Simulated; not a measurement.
# NaCrO2 (R-3m): phonons up a ladder of methods, part 2 of 4

Which level is worth its cost for the vibrations of NaCrO2 (R-3m)?

DFT PBEsol, scalar-relativistic, plane waves, PAW; PAW set soft_1 (the session's first sound run).

So far. Step 3 (A magnetic order at the starting cell, 8 atoms): At this level the gap is 1.38 eV on the k-mesh of the self-consistent run, which can miss the band edges. The cell carries a net spin moment of 0.00 μB and an absolute one of 6.09 μB, so the moments cancel. Step 7 (The orders compared): The start carried on is the antiferromagnetic, q = (0, 0, 0.5) one.

### Step 8. Relaxation

Harmonic phonons are second derivatives at a point where the forces vanish, and they are wanted at zero stress, so atoms and cell are relaxed first.

Input file input.yaml:

```yaml
crystal:
  lattice:
    - [2.9908043832, 0.0, 0.0]
    - [0.0, 5.180225147, 0.0]
    - [1.4954021916, 0.8633708578, 5.2541103959]
  atoms:
    - { symbol: Na, position: [0.25, 0.75, 0.5] }
    - { symbol: Na, position: [0.75, 0.25, 0.5] }
    - { symbol: Cr, position: [0.0, 0.0, 0.0], spin: 2.56 }
    - { symbol: Cr, position: [0.5, 0.5, 0.0], spin: -2.56 }
    - { symbol: O, position: [0.59920558, 0.86640186, 0.80158884] }
    - { symbol: O, position: [0.09920558, 0.36640186, 0.80158884] }
    - { symbol: O, position: [0.90079442, 0.63359814, 0.19841116] }
    - { symbol: O, position: [0.40079442, 0.13359814, 0.19841116] }
kpoints:
  mp_grid: { grid: [8, 6, 8] }
hamiltonian:
  xc: pbesol
  pseudopotentials: { kind: paw, paw: { folder: soft_1 }, xc_functional: pbe }
scf:
  occupations: { method: gaussian, width: 0.02 }
output:
  forces: true
  stress: true
  eigenvalues: true
  populations: true
  write_density: true
  write_potential: true
  elf: true
  volumetric_format: npy
magnetization:
  spin_polarized: true
relax:
  adjacent_minimum: "off"
  f_tol: 0.005
  max_steps: 80
  cell: { stress_tol: 0.05 }
```

Started as:

```console
$ dft run input.yaml --threads 8 --pin off --max-ram 16384MiB --backend cpu --events-out ev --progress --plain --runs-dir out
```

Numbers of over 12 decimals in the logs are rounded to 6 here.

The program printed:

```text
[...]
Crystal: 8 atoms, lattice volume = 81.402 Å³
Basis set: ecut = 420 eV, 1583 PW (Γ), exchange–correlation on 40×72×80 points (8 copies of the dense FFT grid, shifted against one another)
Bands: 46, of which v1, the nominal top of the filled ones, is band 35 counted from 1 (34 counted from 0)
Symmetry: 4 space group operations
[...]
k-points: 114 of 384
[...]
Starting moments: Σ|m| = 5.12 μB on 2 of 8 sites
[...]
SCF iter   1: F=—  HF=-11899.761292 eV  |F-HF|=—  |Δ(HF+E_count)|=         —  Δρ=5.29e-2 (↑5.29e-2 ↓5.29e-2)  dr2=4.22e0  dr2_m=7.92e-1  M=0.000 μB ∫|m|=5.375 μB  β_m=0.30  ethr=3.10e-3  ⟨swp⟩=5.6  Hψ=16980  notcnv=0  defer=1
[...]
SCF iter  11: F=-11898.696458 eV  HF=-11898.696458 eV  |F-HF|=3.89e-9  |Δ(HF+E_count)|=   1.52e-8  Δρ=1.27e-6 (↑1.27e-6 ↓1.27e-6)  dr2=6.38e-9  dr2_m=4.22e-11  M=0.000 μB ∫|m|=5.926 μB  ethr=8.24e-11  ⟨swp⟩=11.8  Hψ=32226  notcnv=0
SCF 1 converged in 11 iterations: F = -11898.696458 eV  dr2 = 6.38e-9
[...]
relax step   1: F+E_penalty+E_count = -11898.69645791 eV  Δ(F+E_penalty+E_count) = +0.000e0 eV  max|allowed force component| = 1.459e-1 eV/Å  Δτ_max = 0.0000 Å  P = -3.251 GPa  Ω = 81.402 Å³  (11 SCF iters, dr2 threshold 1.00e-7 eV, accepted)
Crystal: 8 atoms, lattice volume = 80.586 Å³
Basis set: ecut = 420 eV, 1567 PW (Γ), exchange–correlation on 40×72×80 points (8 copies of the dense FFT grid, shifted against one another)
[...]
Starting moments: Σ|m| = 5.12 μB on 2 of 8 sites; this step starts from the density that it was given
[...]
iter 1 solved again at ethr=6.49e-6 eV; its pass at ethr=3.10e-3 eV (dr2=4.54e-3 eV) is discarded
[...]
SCF iter   8: F=-11898.741491 eV  HF=-11898.741491 eV  |F-HF|=1.22e-8  |Δ(HF+E_count)|=   3.71e-8  Δρ=2.31e-6 (↑2.31e-6 ↓2.31e-6)  dr2=1.67e-8  dr2_m=2.03e-10  M=0.000 μB ∫|m|=5.871 μB  ethr=1.32e-10  ⟨swp⟩=6.1  Hψ=29260  notcnv=0
SCF 2 converged in 8 iterations: F = -11898.741491 eV  dr2 = 1.67e-8
relax step   2: F+E_penalty+E_count = -11898.74149107 eV  Δ(F+E_penalty+E_count) = -4.503e-2 eV  max|allowed force component| = 8.363e-2 eV/Å  Δτ_max = 0.0055 Å  P = -1.643 GPa  Ω = 80.586 Å³  energy of the carried Pulay correction = +2.157e-3 eV  (8 SCF iters, dr2 threshold 8.00e-7 eV, accepted)
Crystal: 8 atoms, lattice volume = 79.864 Å³
Basis set: ecut = 420 eV, 1555 PW (Γ), exchange–correlation on 40×72×80 points (8 copies of the dense FFT grid, shifted against one another)
[...]
SCF iter   8: F=-11898.748285 eV  HF=-11898.748285 eV  |F-HF|=4.51e-8  |Δ(HF+E_count)|=   2.50e-8  Δρ=3.64e-6 (↑3.64e-6 ↓3.64e-6)  dr2=5.00e-8  dr2_m=3.16e-10  M=0.000 μB ∫|m|=5.842 μB  ethr=4.68e-11  ⟨swp⟩=5.1  Hψ=26817  notcnv=0
SCF 3 converged in 8 iterations: F = -11898.748285 eV  dr2 = 5.00e-8
relax step   3: F+E_penalty+E_count = -11898.74828485 eV  Δ(F+E_penalty+E_count) = -6.794e-3 eV  max|allowed force component| = 2.563e-2 eV/Å  Δτ_max = 0.0027 Å  P = -0.019 GPa  Ω = 79.864 Å³  energy of the carried Pulay correction = +4.083e-3 eV  (8 SCF iters, dr2 threshold 8.00e-7 eV, accepted)
[...]
relax step   4: F+E_penalty+E_count = -11898.74862711 eV  Δ(F+E_penalty+E_count) = -3.423e-4 eV  max|allowed force component| = 4.089e-3 eV/Å  Δτ_max = 0.0020 Å  P = -0.004 GPa  Ω = 79.797 Å³  energy of the carried Pulay correction = +4.264e-3 eV  (6 SCF iters, dr2 threshold 4.84e-8 eV, accepted)
[...]
relax step   5: F+E_penalty+E_count = -11898.74868324 eV  Δ(F+E_penalty+E_count) = -5.613e-5 eV  max|allowed force component| = 1.013e-3 eV/Å  Δτ_max = 0.0009 Å  P = +0.001 GPa  Ω = 79.783 Å³  energy of the carried Pulay correction = +4.299e-3 eV  (5 SCF iters, dr2 threshold 8.72e-9 eV, accepted)
[...]
relax step   6: F+E_penalty+E_count = -11898.74576712 eV  Δ(F+E_penalty+E_count) = +2.916e-3 eV  max|allowed force component| = 1.036e-3 eV/Å  Δτ_max = 0.0000 Å  P = -0.064 GPa  Ω = 79.783 Å³  stress off target by 1.56e-1 GPa  SCF on the basis re-selected at this cell (its energy is not comparable with the rows above)  (9 SCF iters)
[...]
relax step   7: F+E_penalty+E_count = -11898.74588764 eV  Δ(F+E_penalty+E_count) = -1.205e-4 eV  max|allowed force component| = 6.781e-5 eV/Å  Δτ_max = 0.0002 Å  P = -0.001 GPa  Ω = 79.750 Å³  energy of the carried Pulay correction = +8.630e-5 eV  (6 SCF iters, dr2 threshold 6.09e-8 eV, accepted)
[...]
SCF iter   1: F=—  HF=-11898.745788 eV  |F-HF|=—  |Δ(HF+E_count)|=         —  Δρ=2.40e-5 (↑2.40e-5 ↓2.40e-5)  dr2=9.65e-9  dr2_m=4.15e-7  M=0.000 μB ∫|m|=5.839 μB  β_m=0.65  ethr=9.04e-8  ⟨swp⟩=3.9  Hψ=31651  notcnv=0
eigensolver tolerance schedule: the retry pair's looser diagonalisation over-reported the residual by 6558.79 of it (diagonalisation noise at 0.24 of the residual, at the tolerance the schedule requests for it); recorded, not acted on — ethr = c·dr2/N_el stays at c = 1.0e-1
[...]
SCF iter   2: F=—  HF=-11898.745808 eV  |F-HF|=—  |Δ(HF+E_count)|=   2.06e-5  Δρ=8.44e-6 (↑8.44e-6 ↓8.44e-6)  dr2=2.30e-9  dr2_m=5.08e-8  M=0.000 μB ∫|m|=5.839 μB  β_m=0.65  ethr=1.38e-11  ⟨swp⟩=3.0  Hψ=10626  notcnv=0
[...]
SCF iter   5: F=-11898.745812 eV  HF=-11898.745812 eV  |F-HF|=1.27e-11  |Δ(HF+E_count)|=  4.00e-11  Δρ=6.37e-8 (↑6.37e-8 ↓6.37e-8)  dr2=1.35e-11  dr2_m=5.45e-13  M=0.000 μB ∫|m|=5.839 μB  ethr=1.00e-12  ⟨swp⟩=4.1  Hψ=20231  notcnv=0
SCF 8 converged in 5 iterations: F = -11898.745812 eV  dr2 = 1.35e-11
relax step   8: F+E_penalty+E_count = -11898.74581193 eV  Δ(F+E_penalty+E_count) = +7.571e-5 eV  max|allowed force component| = 6.245e-5 eV/Å  Δτ_max = 0.0000 Å  P = -0.002 GPa  Ω = 79.750 Å³  stress off target by 1.04e-2 GPa  SCF on the basis re-selected at this cell (its energy is not comparable with the rows above)  (5 SCF iters)
[...]
SCF converged after 5 iterations
Magnetization: 0.0000 μB (35.0000 up, 35.0000 down)
Absolute magnetization: 5.8624 μB (∫|ρ↑−ρ↓|, with the PAW one-centre terms)
[...]
Per-site moments (μB) at R_I (Å): [(6.959017947416751e-16, 0.959092), (-6.952982637902168e-16, 0.959092), (2.289033, 0.825367), (-2.289033, 0.825367), (0.00876596, 0.825367), (-0.00876596, 0.825367), (-0.00876596, 0.825367), (0.00876596, 0.825367)]
Free energy (F): -11898.745812 eV
[...]
Internal energy: -11898.745812 eV  (E = F + TS)
E sigma→0 (E₀):  -11898.745812 eV
Fermi energy:    11.581816 eV
[...]
--- Forces (eV/Å), atoms counted from 1 ---
  atom   1  Na     0.00000000    -0.00000000    -0.00000000
  atom   2  Na     0.00000000     0.00000000     0.00000000
  atom   3  Cr     0.00000000     0.00000000     0.00000000
  atom   4  Cr     0.00000000     0.00000000     0.00000000
  atom   5  O      0.00000000     0.00006245    -0.00001289
  atom   6  O      0.00000000     0.00006245    -0.00001289
  atom   7  O      0.00000000    -0.00006245     0.00001289
  atom   8  O      0.00000000    -0.00006245     0.00001289
  max |Σ_I F_I| component: 1.36e-20 eV/Å
--- Stress (GPa, compression-positive) ---
        0.005397       0.000000       0.000000
        0.000000      -0.003405      -0.003669
        0.000000      -0.003669      -0.008493
  P = ⅓ Tr σ = -0.0022 GPa (-0.022 kbar)
--- Band table (eV; the first three rows and the last of 228) ---
  k-point 0 ↑: bands = [... 31 lower, 8.4410, 9.8507, 10.0616, 10.4934, 12.5621, 12.7761, 13.1183, 13.6470, ... 7 higher]
  k-point 1 ↑: bands = [... 31 lower, 8.4307, 9.8381, 10.0626, 10.5079, 12.5521, 12.7768, 13.1324, 13.6509, ... 7 higher]
  k-point 2 ↑: bands = [... 31 lower, 8.4077, 9.8035, 10.0648, 10.5329, 12.5237, 12.7784, 13.1631, 13.6583, ... 7 higher]
  k-point 113 ↓: bands = [... 31 lower, 7.3456, 9.8633, 10.2254, 10.4829, 12.5397, 12.9608, 13.5003, 13.5937, ... 7 higher]
--- Relaxed structure (6 steps of the walk, 6 accepted, 2 SCFs on fresh bases) ---
  F+E_penalty+E_count = -11898.74581193 eV   max|allowed force component| = 6.245e-5 eV/Å   (the final SCF, on the basis selected at the relaxed cell)
  cell:  # Å, volume = 79.7498 Å³
    - [2.978436, 0, 0]
    - [0, 5.038607, -0.025636]
    - [1.489218, 0.813766, 5.309975]
  atoms:
    - { symbol: Na, position: [0.250000, 0.750000, 0.5] }
    - { symbol: Na, position: [0.750000, 0.25, 0.5] }
    - { symbol: Cr, position: [0, 0, 0] }
    - { symbol: Cr, position: [0.5, 0.5, 0] }
    - { symbol: O, position: [0.599380, 0.868306, 0.801240] }
    - { symbol: O, position: [0.099380, 0.368306, 0.801240] }
    - { symbol: O, position: [0.900620, 0.631694, 0.198760] }
    - { symbol: O, position: [0.400620, 0.131694, 0.198760] }
--- Löwdin populations: 8 sites ---
  site symbol       q [e]    m [muB]
     0     Na      8.2619    -0.0000
     1     Na      8.2619    -0.0000
     2     Cr     12.9301     2.7038
     3     Cr     12.9301    -2.7038
     4      O      6.8296     0.0127
     5      O      6.8296    -0.0127
     6      O      6.8296    -0.0127
     7      O      6.8296     0.0127
  spilling = 0.004251 (of n_electrons = 70.000000)
```

Run time: 67 s. Hardware: 8 threads of Intel Xeon at 2.70GHz, shared host; peak memory 0.97 GiB.

Relaxation path:

```
step  energy less that of the first step (eV)  largest force component (eV/Å)  pressure (GPa)  volume (Å³)
   1                                   0.0000                          0.1459           -3.25        81.40
   2                                  -0.0450                          0.0836           -1.64        80.59
   3                                  -0.0518                          0.0256           -0.02        79.86
   4                                  -0.0522                          0.0041            0.00        79.80
   5                                  -0.0522                          0.0010            0.00        79.78
  6*                                  -0.0493                          0.0010           -0.06        79.78
   7                                  -0.0494                          0.0001            0.00        79.75
  8*                                  -0.0494                          0.0001            0.00        79.75
```

Relaxation steps marked * repeat the geometry before them on a plane-wave basis chosen anew for their cell, so energy and pressure can jump there.

The run keeps the 4 symmetry operations that it works with, so distortions that break them were not tested.

```
     cell as run  before  after  change
           a (Å)   2.991  2.978  -0.4 %
           b (Å)   5.180  5.039  -2.7 %
           c (Å)   5.531  5.575  +0.8 %
           α (°)   81.02  81.89  +1.1 %
           β (°)   74.31  74.51  +0.3 %
volume (Å³/atom)   10.18   9.97  -2.0 %
```

Final coordinates:

```cif
data_structure
_symmetry_space_group_name_H-M 'P 1'
_symmetry_Int_Tables_number 1
_cell_length_a 2.9784
_cell_length_b 5.0387
_cell_length_c 5.5746
_cell_angle_alpha 81.887
_cell_angle_beta 74.506
_cell_angle_gamma 90.000
_cell_volume 79.75
loop_
_atom_site_label
_atom_site_type_symbol
_atom_site_fract_x
_atom_site_fract_y
_atom_site_fract_z
_atom_site_occupancy
Na1 Na 0.25000 0.75000 0.50000 1
Na2 Na 0.75000 0.25000 0.50000 1
Cr3 Cr 0.00000 0.00000 0.00000 1
Cr4 Cr 0.50000 0.50000 0.00000 1
O5 O 0.59938 0.86831 0.80124 1
O6 O 0.09938 0.36831 0.80124 1
O7 O 0.90062 0.63169 0.19876 1
O8 O 0.40062 0.13169 0.19876 1
```

Numbers from this step:

```yaml
absolute_magnetization: 5.862 μB
site_moments: 6.96e-16, -6.95e-16, 2.289, -2.289, 0.008766, -0.008766, -0.008766, 0.008766 μB
pressure: -0.002167 GPa
gap_on_the_k_mesh: 1.503 eV
volume_per_atom: 9.969 Å³
gap_by_spin: 1.503, 1.503 eV
direct_gap_on_mesh: 1.503 eV
```

Spin density in the ab plane at fractional z = 0.000, with atoms of Cr within 0.2 Å of it.

Values in e/Å³, 23 rows by 15 columns, each cell a mean:
```
 3.3  2.7  1.6  0.8  0.3  0.1  0.0  0.0  0.0  0.0  0.1  0.3  0.8  1.6  2.7
 1.8  1.5  1.0  0.5  0.2  0.1  0.0  0.0  0.0  0.0  0.1  0.2  0.5  1.0  1.5
 0.8  0.7  0.4  0.2  0.1  0.0  0.0  0.0  0.0  0.0  0.0  0.1  0.2  0.4  0.7
 0.3  0.2  0.2  0.1  0.1  0.0  0.0  0.0  0.0  0.0  0.0  0.1  0.1  0.2  0.2
 0.1  0.1  0.1  0.0  0.0  0.0  0.0  0.0  0.0  0.0  0.0  0.0  0.0  0.1  0.1
 0.0  0.0  0.0  0.0  0.0  0.0  0.0  0.0  0.0  0.0  0.0  0.0  0.0  0.0  0.0
 0.0  0.0  0.0  0.0  0.0 -0.1 -0.1 -0.1 -0.1 -0.1 -0.1  0.0  0.0  0.0  0.0
 0.0  0.0  0.0  0.0 -0.1 -0.2 -0.3 -0.4 -0.4 -0.3 -0.2 -0.1  0.0  0.0  0.0
 0.0  0.0  0.0 -0.1 -0.2 -0.5 -0.8 -1.1 -1.1 -0.8 -0.5 -0.2 -0.1  0.0  0.0
 0.0  0.0 -0.1 -0.1 -0.4 -0.9 -1.6 -2.3 -2.3 -1.6 -0.9 -0.4 -0.1 -0.1  0.0
 0.0  0.0 -0.1 -0.2 -0.6 -1.3 -2.4 -3.6 -3.6 -2.4 -1.3 -0.6 -0.2 -0.1  0.0
 0.0  0.0 -0.1 -0.2 -0.6 -1.3 -2.5 -3.7 -3.7 -2.5 -1.3 -0.6 -0.2 -0.1  0.0
 0.0  0.0 -0.1 -0.1 -0.4 -1.0 -1.7 -2.5 -2.5 -1.7 -1.0 -0.4 -0.1 -0.1  0.0
 0.0  0.0  0.0 -0.1 -0.2 -0.5 -0.9 -1.2 -1.2 -0.9 -0.5 -0.2 -0.1  0.0  0.0
 0.0  0.0  0.0 -0.1 -0.1 -0.2 -0.3 -0.5 -0.5 -0.3 -0.2 -0.1 -0.1  0.0  0.0
 0.0  0.0  0.0  0.0  0.0 -0.1 -0.1 -0.1 -0.1 -0.1 -0.1  0.0  0.0  0.0  0.0
 0.0  0.0  0.0  0.0  0.0  0.0  0.0  0.0  0.0  0.0  0.0  0.0  0.0  0.0  0.0
 0.1  0.1  0.1  0.0  0.0  0.0  0.0  0.0  0.0  0.0  0.0  0.0  0.0  0.1  0.1
 0.2  0.2  0.1  0.1  0.0  0.0  0.0  0.0  0.0  0.0  0.0  0.0  0.1  0.1  0.2
 0.7  0.6  0.4  0.2  0.1  0.0  0.0  0.0  0.0  0.0  0.0  0.1  0.2  0.4  0.6
 1.7  1.4  0.9  0.5  0.2  0.1  0.0  0.0  0.0  0.0  0.1  0.2  0.5  0.9  1.4
 3.2  2.6  1.5  0.8  0.3  0.1  0.0  0.0  0.0  0.0  0.1  0.3  0.8  1.5  2.6
 4.3  3.4  1.9  0.9  0.3  0.1  0.0  0.0  0.0  0.0  0.1  0.3  0.9  1.9  3.4
```
Columns run along a (3.0 Å), rows up along b (5.0 Å). Atoms in or near the plane, at fractional coordinates: Cr at (0.00, 0.00), Cr at (0.50, 0.50).

Electrostatic potential energy in the ab plane at fractional z = 0.000, with atoms of Cr within 0.2 Å of it. With pseudopotentials it is smooth inside the atoms' cores, unlike the true potential.

Ten even steps from '_' (-24 eV) to '@' (11 eV):
```
::::____--##@@@@@@@@##--____::
______..++%%@@@@@@@@%%++..____
____..--##@@@@@@@@@@@@##--..__
::--==##%%@@@@@@@@@@@@%%##==--
**##%%%%@@@@@@@@@@@@@@@@%%%%##
@@@@@@@@@@@@@@@@@@@@@@@@@@@@@@
@@@@@@@@@@@@@@@@@@@@@@@@@@@@@@
@@@@@@@@@@%%########%%@@@@@@@@
@@@@@@@@%%++--::::--++%%@@@@@@
@@@@@@%%++::________::++%%@@@@
@@@@@@##::____________::##@@@@
@@@@%%++..__..::::..__..++%%@@
@@@@%%++..__..----..__..++%%@@
@@@@%%++..__..::::..__..++%%@@
@@@@@@##::____________::##@@@@
@@@@@@%%++::________::++%%@@@@
@@@@@@@@%%++--::::--++%%@@@@@@
@@@@@@@@@@%%########%%@@@@@@@@
@@@@@@@@@@@@@@@@@@@@@@@@@@@@@@
@@@@@@@@@@@@@@@@@@@@@@@@@@@@@@
**##%%%%@@@@@@@@@@@@@@@@%%%%##
::--==##%%@@@@@@@@@@@@%%##==--
____..--##@@@@@@@@@@@@##--..__
______..++%%@@@@@@@@%%++..____
::::____--##@@@@@@@@##--____::
--::____::##@@@@@@@@##::____::
```
Columns run along a (3.0 Å; values clipped at the 3rd and 97th percentile), rows up along b (5.0 Å). Atoms in or near the plane, at fractional coordinates: Cr at (0.00, 0.00), Cr at (0.50, 0.50).

Valence density in the ab plane at fractional z = 0.000, with atoms of Cr within 0.2 Å of it. It is the smooth field of the valence electrons, not physical close to the nuclei.

Values in e/Å³, 23 rows by 15 columns, each cell a mean:
```
18 15  8  3  1  0  0  0  0  0  0  1  3  8 15
 9  8  4  2  1  0  0  0  0  0  0  1  2  4  8
 3  3  2  1  0  0  0  0  0  0  0  0  1  2  3
 1  1  0  0  0  0  0  0  0  0  0  0  0  0  1
 0  0  0  0  0  0  0  0  0  0  0  0  0  0  0
 0  0  0  0  0  0  0  0  0  0  0  0  0  0  0
 0  0  0  0  0  0  0  0  0  0  0  0  0  0  0
 0  0  0  0  0  1  1  1  1  1  1  0  0  0  0
 0  0  0  0  1  2  3  5  5  3  2  1  0  0  0
 0  0  0  0  1  4  8 12 12  8  4  1  0  0  0
 0  0  0  1  2  6 13 19 19 13  6  2  1  0  0
 0  0  0  1  2  6 13 20 20 13  6  2  1  0  0
 0  0  0  0  1  4  9 13 13  9  4  1  0  0  0
 0  0  0  0  1  2  4  6  6  4  2  1  0  0  0
 0  0  0  0  0  1  1  2  2  1  1  0  0  0  0
 0  0  0  0  0  0  0  0  0  0  0  0  0  0  0
 0  0  0  0  0  0  0  0  0  0  0  0  0  0  0
 0  0  0  0  0  0  0  0  0  0  0  0  0  0  0
 1  1  0  0  0  0  0  0  0  0  0  0  0  0  1
 3  2  1  1  0  0  0  0  0  0  0  0  1  1  2
 8  7  4  2  1  0  0  0  0  0  0  1  2  4  7
17 14  8  3  1  0  0  0  0  0  0  1  3  8 14
22 18 10  4  1  0  0  0  0  0  0  1  4 10 18
```
Columns run along a (3.0 Å), rows up along b (5.0 Å). Atoms in or near the plane, at fractional coordinates: Cr at (0.00, 0.00), Cr at (0.50, 0.50).

In this step the volume went from 10.18 to 9.97 Å³/atom.

### Step 9. Relaxing to small forces for the phonons

Phonons need a cell at rest on their own settings, so the relaxation is repeated with tight tolerances on forces and stress on the k mesh and occupations of the first response run.

input.yaml, the sections that differ from step 8:

```yaml
crystal:
  lattice:
    - [2.9784355179, 0.0, 0.0]
    - [0.0, 5.0386072768, -0.0256362211]
    - [1.4892177589, 0.8137660104, 5.3099750137]
  atoms:
    - { symbol: Na, position: [0.25, 0.75, 0.5] }
    - { symbol: Na, position: [0.75, 0.25, 0.5] }
    - { symbol: Cr, position: [0.0, 0.0, 0.0], spin: 2.52 }
    - { symbol: Cr, position: [0.5, 0.5, 0.0], spin: -2.52 }
    - { symbol: O, position: [0.5993800895, 0.8683055606, 0.8012398211] }
    - { symbol: O, position: [0.0993800895, 0.3683055606, 0.8012398211] }
    - { symbol: O, position: [0.9006199105, 0.6316944394, 0.1987601789] }
    - { symbol: O, position: [0.4006199105, 0.1316944394, 0.1987601789] }
output:
  forces: true
  stress: true
  eigenvalues: true
  populations: true
relax:
  adjacent_minimum: "off"
  f_tol: 0.001
  max_steps: 60
  cell: { stress_tol: 0.01 }
# kpoints, hamiltonian, scf, magnetization: as in step 8
```

The program printed:

```text
[...]
Crystal: 8 atoms, lattice volume = 79.750 Å³
Basis set: ecut = 420 eV, 1555 PW (Γ), exchange–correlation on 40×72×80 points (8 copies of the dense FFT grid, shifted against one another)
Bands: 46, of which v1, the nominal top of the filled ones, is band 35 counted from 1 (34 counted from 0)
Symmetry: 4 space group operations
[...]
--- Löwdin populations: 8 sites ---
  site symbol       q [e]    m [muB]
     0     Na      8.2619     0.0000
     1     Na      8.2619     0.0000
     2     Cr     12.9301     2.7038
     3     Cr     12.9301    -2.7038
     4      O      6.8296     0.0127
     5      O      6.8296    -0.0127
     6      O      6.8296    -0.0127
     7      O      6.8296     0.0127
  spilling = 0.004251 (of n_electrons = 70.000000)
[key lines of the parts left out:]
SCF converged after 8 iterations
Magnetization: 0.0000 μB (35.0000 up, 35.0000 down)
Free energy (F): -11898.745807 eV
Fermi energy:    11.581950 eV
P = ⅓ Tr σ = -0.0014 GPa (-0.014 kbar)
```

Run time: 19 s. Hardware: 8 threads; peak memory 0.95 GiB; 1.9 min of CPU time.

Little changed from the start: no atom moved by 0.005 Å and no cell edge by 0.1 %.

This step gave:

- site moments: 8.07e-16, -8.08e-16, 2.289, -2.289, 0.008762, -0.008762, -0.008762, 0.008762 μB
- pressure: -0.001404 GPa

The largest force component left is 0.15 meV/Å and the pressure is -0.001 GPa, within the tolerances set. The cell now holds 9.97 Å³/atom. Within 0.01 Å the structure now has space group C2/m, not the R-3m of the start.

[end of part 2 of 4]

[Logs are printed without paths, hosts, clocks, repeated set-up lines and the standing remarks that a program may print on its own settings, such as how far it seeks lower states.]

[Hosts, paths, dates, database ids (printed as entryN), source tags and the programs' standing remarks are cut or masked in the printed files.]
